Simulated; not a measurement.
# Polarisability and absorbance of two-dimensional InS (model structure), part 2 of 2

A sheet has no bulk dielectric constant, so the results for InS (model structure) are given per area. The structure is a model built here, which may or may not match a known phase.

DFT, PBE, plane-wave PAW, default files, scalar-relativistic, independent-particle optical response without local fields.

So far: The starting structure; Relaxation.

## (3) Ground state and bands

First the ground state: is it a metal or has it a gap?

This step: DFT, PBE, plane-wave PAW, default files, scalar-relativistic, ground state.

The cell differs from the one that the last finished run ended in (c 33.837 → 20.180 Å).

File input.yaml:

```yaml
crystal:
  lattice:
    - [3.9233446227, 2.9e-09, 0.0]
    - [5.8850169315, 3.3977161154, 0.0]
    - [0.0, 0.0, 20.18]
  atoms:
    - { symbol: In, position: [0.0, 0.0, 0.5700517149] }
    - { symbol: In, position: [0.0, 0.0, 0.4299482851] }
    - { symbol: S, position: [0.0, 0.6666666667, 0.6282851258] }
    - { symbol: S, position: [0.0, 0.6666666667, 0.3717148742] }
kpoints:
  mp_grid: { grid: [13, 13, 1] }
  band_path:
    path:
      - [0.0, 0.0, 0.0]
      - [0.0, -0.5, 0.0]
      - [0.33333333, 0.0, 0.0]
      - [0.0, 0.0, 0.0]
    npoints: 20
scf:
  occupations: { method: fermi_dirac, width: 0.05 }
  n_extra_bands: 8
hamiltonian:
  xc: pbe
  pseudopotentials: { kind: paw }
output:
  forces: true
  stress: true
  populations: true
  write_bands: true
```

Command:

```bash
dft run input.yaml --threads 4 --pin off --max-ram 8192MiB --backend cpu --events-out ev --progress --plain --runs-dir out
```

Numbers of over 12 decimals in the logs are rounded to 6 here.

Output:

```text
[...]
Crystal: 4 atoms, lattice volume = 269.008 Å³
Basis set: ecut = 420 eV, 5311 PW (Γ), exchange–correlation on 54×96×270 points (8 copies of the dense FFT grid, shifted against one another)
Bands: 27, of which v1, the nominal top of the filled ones, is band 19 counted from 1 (18 counted from 0)
Symmetry: 12 space group operations
[...]
k-points: 21 of 169 (time reversal used)
[...]
SCF iter   1: F=—  HF=-13001.944621 eV  |F-HF|=—  |Δ(HF+E_count)|=         —  Δρ=1.17e-3  dr2=5.86e-3  ethr=1.77e-3  ⟨swp⟩=7.8  Hψ=3244  notcnv=0  defer=6
[...]
SCF iter   6: F=-13001.944574 eV  HF=-13001.944574 eV  |F-HF|=1.35e-7  |Δ(HF+E_count)|=   2.43e-6  Δρ=4.54e-6  dr2=4.93e-8  ethr=2.63e-10  ⟨swp⟩=12.0  Hψ=3603  notcnv=0
SCF 1 converged in 6 iterations: F = -13001.944574 eV  dr2 = 4.93e-8
[...]
NSCF: frozen V_eff on 61 k-points
SCF converged after 6 iterations
Free energy (F): -13001.944574 eV
[...]
Internal energy: -13001.944574 eV  (E = F + TS)
E sigma→0 (E₀):  -13001.944574 eV
Fermi energy:    -0.677888 eV
[...]
--- Forces (eV/Å), atoms counted from 1 ---
  atom   1  In     0.00000000    -0.00000000    -0.00200829
  atom   2  In     0.00000000    -0.00000000     0.00200829
  atom   3  S      0.00000000     0.00000000     0.00039666
  atom   4  S      0.00000000     0.00000000    -0.00039666
  max |Σ_I F_I| component: 2.78e-17 eV/Å
--- Stress (GPa, compression-positive) ---
       -0.009301      -0.000000       0.000000
       -0.000000      -0.009301       0.000000
        0.000000       0.000000      -0.002208
  P = ⅓ Tr σ = -0.0069 GPa (-0.069 kbar)
--- Band table (eV; the first three rows and the last of 21) ---
  k-point 0: bands = [... 15 lower, -2.4234, -2.3630, -2.3630, -1.6714, 0.0593, 1.4950, 3.8467, 3.8467, ... 4 higher]
  k-point 1: bands = [... 15 lower, -2.6499, -2.4891, -2.4216, -1.6278, 0.3347, 1.7763, 3.4836, 3.9048, ... 4 higher]
  k-point 2: bands = [... 15 lower, -3.1494, -2.6626, -2.5769, -1.5885, 0.8363, 2.2000, 2.9916, 4.0307, ... 4 higher]
  k-point 20: bands = [... 15 lower, -4.4931, -3.4242, -2.9859, -2.4425, 1.1932, 1.7751, 2.6744, 3.7423, ... 4 higher]
--- Löwdin populations: 4 sites ---
  site symbol       q [e]
     0     In     12.6733
     1     In     12.6733
     2      S      6.2620
     3      S      6.2620
  spilling = 0.003403 (of n_electrons = 38.000000)
```

Elapsed: 5.1 s, on 4 threads of Intel Xeon 6975P-C (Granite Rapids), shared host; peak memory 0.71 GiB.

This step gave:

```
free energy                  : -13001.9446 eV
Fermi energy                 : -0.6779 eV
gap by band count            : 1.648 eV
electrons                    : 38
symmetry operations          : 12
gap on the path              : 1.644 eV
least direct gap on the path : 1.731 eV
```

There is a gap, 1.64 eV on the path, so no carriers' term is needed.

Electronic bands along the path, in eV, zero at the Fermi level; v1 is the highest filled band, c1 the lowest empty one:

```csv
point,v4,v3,v2,v1,c1,c2,c3,c4
Γ,-1.75,-1.69,-1.69,-0.99,0.74,2.17,4.53,4.53
halfway,-2.74,-2.27,-2.15,-0.97,1.91,2.29,4.11,4.17
M,-2.71,-2.56,-2.52,-1.71,1.48,1.70,3.50,3.94
halfway,-3.31,-2.89,-2.37,-1.71,1.85,2.18,3.75,4.09
K,-3.87,-2.69,-2.30,-1.80,1.84,2.47,3.34,4.40
halfway,-2.74,-2.68,-2.54,-1.01,2.19,2.62,3.79,4.50
Γ,-1.75,-1.69,-1.69,-0.99,0.74,2.17,4.53,4.53
```

## (4) Spectrum

With the density converged, the vertical transitions are summed over the zone.

This step: DFT, PBE, plane-wave PAW, default files, scalar-relativistic, independent-particle optical response without local fields.

input.yaml, the sections that differ from step 3:

```yaml
kpoints:
  mp_grid: { grid: [13, 13, 1] }
scf:
  occupations: { method: fixed }
output:
  optics:
    e_range: [0, 12]
    de: 0.05
    sigma: 0.15
    nscf_kmesh: { grid: [24, 24, 1] }
    bands: { spectra_wanted_up_to: 12 }
# crystal, hamiltonian: as in step 3
```

Output:

```text
[...]
Crystal: 4 atoms, lattice volume = 269.008 Å³
Basis set: ecut = 420 eV, 5311 PW (Γ)
Bands: 23, of which v1, the nominal top of the filled ones, is band 19 counted from 1 (18 counted from 0)
Symmetry: 12 space group operations
[...]
k-points: 21 of 169 (time reversal used)
[...]
SCF iter   1: F=—  HF=-13001.945477 eV  |F-HF|=—  |Δ(HF+E_count)|=         —  Δρ=1.14e-3  dr2=5.47e-3  ethr=1.77e-3  ⟨swp⟩=6.2  Hψ=2180  notcnv=0  defer=42
[...]
SCF iter   9: F=-13001.944687 eV  HF=-13001.944687 eV  |F-HF|=7.28e-12  |Δ(HF+E_count)|=  1.13e-10  Δρ=2.06e-8  dr2=1.35e-12  ethr=1.00e-12  ⟨swp⟩=7.3  Hψ=2238  notcnv=0
SCF 1 converged in 9 iterations: F = -13001.944687 eV  dr2 = 1.35e-12
[...]
output.optics: what the bands over the 59 summed would add to eps1, eps2 and the energy-loss function is held between a lower and an upper bound (9 Lanczos steps). eps1, eps2 and their loss function (loss_summed_bands) are given on every row as the summed bands alone make them. Along an axis, on a row where the two bounds hold the loss function to about 1 % of the greater of itself and 0.5 % of |1/eps|, its cell (loss_completed) is given, with the completed eps1 and eps2 that it is formed of (a cell that is left empty reads nan in the table and null in the record). The two bounds hold it so along every axis on all 241 rows up to 12.000 eV. [rest of the remark cut]
SCF converged after 9 iterations
Free energy (F): -13001.944687 eV
[...]
Internal energy: -13001.944687 eV  (E = F + TS)
E sigma→0 (E₀):  -13001.944687 eV
Fermi energy:    -1.588435 eV
[...]
--- Band table (eV; the first three rows and the last of 21) ---
  k-point 0: bands = [... 15 lower, -2.4234, -2.3630, -2.3630, -1.6714, 0.0593, 1.4950, 3.8467, 3.8467]
  k-point 1: bands = [... 15 lower, -2.6498, -2.4891, -2.4216, -1.6278, 0.3348, 1.7763, 3.4837, 3.9048]
  k-point 2: bands = [... 15 lower, -3.1493, -2.6625, -2.5769, -1.5884, 0.8364, 2.2000, 2.9916, 4.0307]
  k-point 20: bands = [... 15 lower, -4.4931, -3.4242, -2.9858, -2.4424, 1.1933, 1.7752, 2.6744, 3.7423]
```

The job ended after 50 s (4 threads; peak memory 1.6 GiB).

This step gave:

```
static polarisability along x                         : 4.200 Å
onset (0.5 % absorbance, or the direct gap if higher) : 2.327 eV
strongest absorbance peak                             : 4.755 eV
peak absorbance                                       : 24.89 %
least direct gap on the mesh                          : 1.731 eV
bands summed                                          : 59
spectra valid up to                                   : 17.13 eV
program's estimate of the k-sum error in Im epsilon   : 0.56 %
electrons in the f-sum                                : 19.64
```

The absorbance of the free sheet, E ∥ x or y by photon energy; read off at these points:

| photon energy (eV) | absorbance of the free sheet, E ∥ x or y (%) |
| --- | --- |
| 2.000 | 7.5e-5 |
| 2.250 | 0.133 |
| 2.500 | 2.06 |
| 2.750 | 2.71 |
| 3.000 | 5.65 |
| 3.250 | 7.98 |
| 3.500 | 12.2 |
| 3.550 | 12.9 |
| 3.750 | 7.46 |
| 4.000 | 7.10 |
| 4.250 | 22.4 |
| 4.500 | 22.5 |
| 4.750 | 24.9 |
| 5.000 | 19.7 |
| 5.250 | 14.4 |
| 5.500 | 13.0 |
| 5.750 | 11.4 |
| 6.000 | 12.1 |
| 6.250 | 17.7 |
| 6.500 | 16.7 |
| 6.750 | 21.9 |
| 7.000 | 13.8 |
| 7.250 | 13.6 |
| 7.500 | 11.4 |
| 7.750 | 10.3 |
| 8.000 | 10.6 |
| 8.250 | 9.80 |
| 8.500 | 7.47 |
| 8.750 | 6.19 |
| 9.000 | 5.48 |
| 9.250 | 6.67 |
| 9.500 | 9.61 |
| 9.750 | 7.68 |
| 10.000 | 8.08 |
| 10.250 | 7.19 |
| 10.500 | 5.00 |
| 10.750 | 4.85 |
| 11.000 | 4.82 |
| 11.250 | 4.53 |
| 11.500 | 3.78 |
| 11.750 | 3.66 |
| 12.000 | 3.21 |

The Im polarisability per area, E ∥ x or y has structure finer than the step of the table below, so its rows give means over 0.5 eV, whole bins alone (the curve runs from 0 to 12 eV). Peaks (eV: height): 3.55: 6.59, 4.35: 12.0, 6.70: 6.70.

Im polarisability per area, E ∥ x or y against photon energy; means over each step:

```
photon energy (eV)  Im polarisability per area, E ∥ x or y (Å)
               1.5                                           0
               2.0                                     0.00903
               2.5                                        1.09
               3.0                                        3.01
               3.5                                        5.28
               4.0                                        4.58
               4.5                                        11.0
               5.0                                        8.11
               5.5                                        4.24
               6.0                                        4.01
               6.5                                        5.51
               7.0                                        4.27
               7.5                                        2.79
               8.0                                        2.29
               8.5                                        1.55
               9.0                                        1.08
               9.5                                        1.55
              10.0                                        1.33
              10.5                                       0.869
              11.0                                       0.712
              11.5                                       0.562
```

The Re polarisability per area, E ∥ x or y by photon energy:

```
photon energy (eV)  Re polarisability per area, E ∥ x or y (Å)
              0.00                                         4.2
              0.25                                        4.21
              0.50                                        4.25
              0.75                                        4.32
              1.00                                        4.42
              1.25                                        4.57
              1.50                                        4.77
              1.75                                        5.05
              2.00                                        5.46
              2.25                                        6.28
              2.50                                        6.94
              2.75                                        6.96
              3.00                                        7.84
              3.25                                        6.98
              3.50                                        6.33
              3.75                                        3.63
              4.00                                        8.28
              4.25                                        8.76
              4.50                                        2.91
              4.75                                       0.365
              5.00                                       -2.93
              5.25                                       -2.63
              5.50                                       -1.12
              5.75                                       -1.11
              6.00                                       0.907
              6.25                                     -0.0915
              6.50                                      -0.225
              6.75                                       -2.17
              7.00                                       -3.21
              7.25                                       -2.51
              7.50                                       -2.66
              7.75                                       -2.17
              8.00                                       -2.15
              8.25                                       -2.32
              8.50                                       -2.24
              8.75                                       -1.87
              9.00                                       -1.48
              9.25                                       -1.00
              9.50                                       -1.25
              9.75                                       -1.51
             10.00                                       -1.49
             10.25                                       -1.66
             10.50                                       -1.58
             10.75                                       -1.33
             11.00                                       -1.34
             11.25                                       -1.20
             11.50                                       -1.22
             11.75                                       -1.06
             12.00                                       -1.10
```

## (5) Static response with local fields

Perturbation theory gives the static response with local fields and the functional's kernel, and it needs no empty bands.

This step: DFT, PBE, plane-wave PAW, default files, scalar-relativistic, static field response by perturbation theory with local fields.

input.yaml, the sections that differ from step 4:

```yaml
crystal:
  lattice:
    - [3.9233446227, 2.9e-09, 0.0]
    - [5.8850169315, 3.3977161154, 0.0]
    - [0.0, 0.0, 20.18]
  atoms:
    - { symbol: In, position: [0.0, 0.0, 0.5700517149] }
    - { symbol: In, position: [0.0, 0.0, 0.4299482851] }
    - { symbol: S, position: [0.0, 0.6666666667, 0.6282851258] }
    - { symbol: S, position: [0.0, 0.6666666667, 0.3717148742] }
  periodic: [true, true, false]
dielectric: {}
# kpoints, scf, hamiltonian: as in step 4
# output: removed
```

Output:

```text
[...]
Warning: crystal.symmetry: narrowed to the stabiliser of the run's FFT grids — unitary ops 12 → 6. A dielectric: run reduces its k-points by its symmetry operations and, unless it solves one direction alone, fills in the field directions that it does not solve by them, which is exact only for operations that map its FFT grids onto themselves: under any other, a row that it fills in would bear another direction's share of the grids' error, or an atom's Born charges a like atom's. Excluded: 6 operations. The run can therefore solve more perturbations, solve them on more k-points, or both, and cost more. [rest of the remark cut]
[...]
Crystal: 4 atoms, lattice volume = 455.303 Å³
Basis set: ecut = 420 eV, 9043 PW (Γ), exchange–correlation on 96×96×480 points (8 copies of the dense FFT grid, shifted against one another)
Bands: 23, of which v1, the nominal top of the filled ones, is band 19 counted from 1 (18 counted from 0)
Symmetry: 12 space group operations
k-points: 49 of 169 (irreducible under 2 space group operations, time reversal used)
[...]
SCF iter   1: F=—  HF=-13001.943621 eV  |F-HF|=—  |Δ(HF+E_count)|=         —  Δρ=8.96e-4  dr2=5.51e-3  ethr=1.77e-3  ⟨swp⟩=6.8  Hψ=5676  notcnv=0  defer=98
[...]
SCF iter   9: F=-13001.944570 eV  HF=-13001.944570 eV  |F-HF|=5.46e-11  |Δ(HF+E_count)|=  9.71e-10  Δρ=3.97e-8  dr2=8.79e-12  ethr=1.00e-12  ⟨swp⟩=14.1  Hψ=5852  notcnv=0
SCF 1 converged in 9 iterations: F = -13001.944570 eV  dr2 = 8.79e-12
[...]
DFPT response loops at Γ: preconditioner auto → none (the input reference at scf.mixing.eps_inf says where Resta's filter doesn't serve); β = 0.50; Broyden in place of MSR1
── the response to a field inside a basis, on 14×14×1 k-points: an SCF that follows is theirs, and a resumed run solves both again ──
Bands: 20, of which v1, the nominal top of the filled ones, is band 19 counted from 1 (18 counted from 0)
k-points: 56 of 196 (irreducible under 2 space group operations, time reversal used)
[...]
Eigensolver: Dense (56 Hₖ)
SCF iter   1: F=—  HF=-13001.931822 eV  |F-HF|=—  |Δ(HF+E_count)|=         —  Δρ=4.83e-5  dr2=2.59e-6  ethr=1.00e-1
[...]
SCF iter   4: F=-13001.931826 eV  HF=-13001.931826 eV  |F-HF|=2.10e-9  |Δ(HF+E_count)|=   5.99e-8  Δρ=8.30e-7  dr2=5.95e-9  ethr=9.42e-10
SCF 1 converged in 4 iterations: F = -13001.931826 eV  dr2 = 5.95e-9
[...]
SCF converged after 9 iterations
Free energy (F): -13001.944570 eV
[...]
Internal energy: -13001.944570 eV  (E = F + TS)
E sigma→0 (E₀):  -13001.944570 eV
Fermi energy:    -6.348197 eV
[...]
--- Band table (eV; the first three rows and the last of 49) ---
  k-point 0: bands = [... 15 lower, -7.1831, -7.1227, -7.1227, -6.4311, -4.7005, -3.2648, -0.9131, -0.9131]
  k-point 1: bands = [... 15 lower, -7.4096, -7.2488, -7.1813, -6.3876, -4.4250, -2.9835, -1.2759, -0.8549]
  k-point 2: bands = [... 15 lower, -7.9091, -7.4223, -7.3366, -6.3482, -3.9234, -2.5597, -1.7681, -0.7290]
  k-point 48: bands = [... 15 lower, -8.6837, -8.6575, -7.9143, -6.7682, -3.2085, -3.0927, -1.9286, -0.8720]
--- Dielectric response (ions clamped): 3 representative field directions + reference, inside a basis on a mesh of 196 k-points (Σ response iterations 18) ---
  ε∞ (high-frequency dielectric tensor):
        2.406985    -0.000000    -0.000000
       -0.000000     2.406985    -0.000000
       -0.000000    -0.000000     1.199012
  α∞ (the layer's polarisability for a field applied outside it; Å, Gaussian; ε∞ is over the cell's 34.155 Å):
        3.824159    -0.000000    -0.000000
       -0.000000     3.824159    -0.000000
       -0.000000    -0.000000     0.540912
  Born effective charges Z* (e; rows j = field, columns β = displacement):
    site 0:
         2.46772   -0.00000   -0.00000
         0.00000    2.46772   -0.00000
        -0.00000   -0.00000    0.20993
    site 1:
         2.46772   -0.00000   -0.00000
         0.00000    2.46772   -0.00000
        -0.00000   -0.00000    0.20993
    site 2:
        -2.46772    0.00000    0.00000
        -0.00000   -2.46772    0.00000
         0.00000    0.00000   -0.20993
    site 3:
        -2.46772    0.00000   -0.00000
        -0.00000   -2.46772   -0.00000
         0.00000    0.00000   -0.20993
  Z* charge neutrality: 2.444e-3 e pre-enforcement
  solved inside a basis spanned on kpoints, on 14×14×1 k-points, its susceptibility summed on 18×14×1: ε∞ is read to err by 8.9e-3, Z* by 1.5e-2 e (field_mesh: kpoints solves on kpoints); Z* is corrected for what the basis lacks
```

Run time: 3.1 min. Hardware: 4 threads; peak memory 3.1 GiB; 6.4 min of CPU time.

Read-outs, printed or worked out from the files:

- static polarisability along x: 3.824 Å

Polarisability per area with local fields (Å):

```
3.82 0.00 0.00
0.00 3.82 0.00
0.00 0.00 0.54
```

Diagonal elements. Born, by row:

| atom | Z*xx (e) | Z*yy (e) | Z*zz (e) |
| --- | --- | --- | --- |
| In1 | 2.468 | 2.468 | 0.21 |
| In2 | 2.468 | 2.468 | 0.21 |
| S3 | -2.468 | -2.468 | -0.21 |
| S4 | -2.468 | -2.468 | -0.21 |

The principal values of the polarisability per area with local fields are 0.54, 3.82 and 3.82 Å.

## (6) Summary of results

* gap on the path: 1.64 eV
* least direct gap on the path: 1.73 eV
* static polarisability along x: 4.20 Å
* onset (0.5 % absorbance, or the direct gap if higher): 2.33 eV
* strongest absorbance peak: 4.76 eV
* peak absorbance: 24.9 %
* static polarisability along x (static response with local fields): 3.82 Å

What this shows: At this level (PBE, independent particles) the InS sheet has a static in-plane polarisability of 4.20 Å (3.82 Å with local fields) and absorbs 0.1 % of green light at normal incidence. The gap is indirect (1.64 eV), so absorption without phonons can begin only at the direct gap of 1.73 eV. The absorbance passes 0.5 % only at 2.33 eV, 0.60 eV above the least direct gap: the lowest transitions are weak or forbidden for this polarisation, or few states take part. In the base run the highest peak of the absorbance is 24.9 % of normally incident light, at 4.76 eV (E ∥ x, up to 12 eV). With local fields and the functional's kernel the static response is 3.82 against 4.20 for independent particles (-9 %). In the base spectrum excitons and phonon-assisted transitions are missing, and so are local fields; PBE gaps are as a rule too small, which pulls the onset down and the polarisability up. In the base run ε includes the program's bounded estimate of what the bands above those summed add. Spin-orbit coupling is left out although heavy atoms are present. In the base run the cell is 20.2 Å high, and the in-plane polarisability is (ε − 1) times that height over 4π; a run in another cell uses its own height. Besides steps told in other documents, this task had 1 step that the program refused or didn't finish; those not told in a step above aren't shown.

[Logs are printed without paths, hosts, clocks, repeated set-up lines and the standing remarks that a program may print on its own settings, such as how far it seeks lower states.]

[Hosts, paths, dates, database ids (printed as entryN), source tags and the programs' standing remarks are cut or masked in the printed files.]
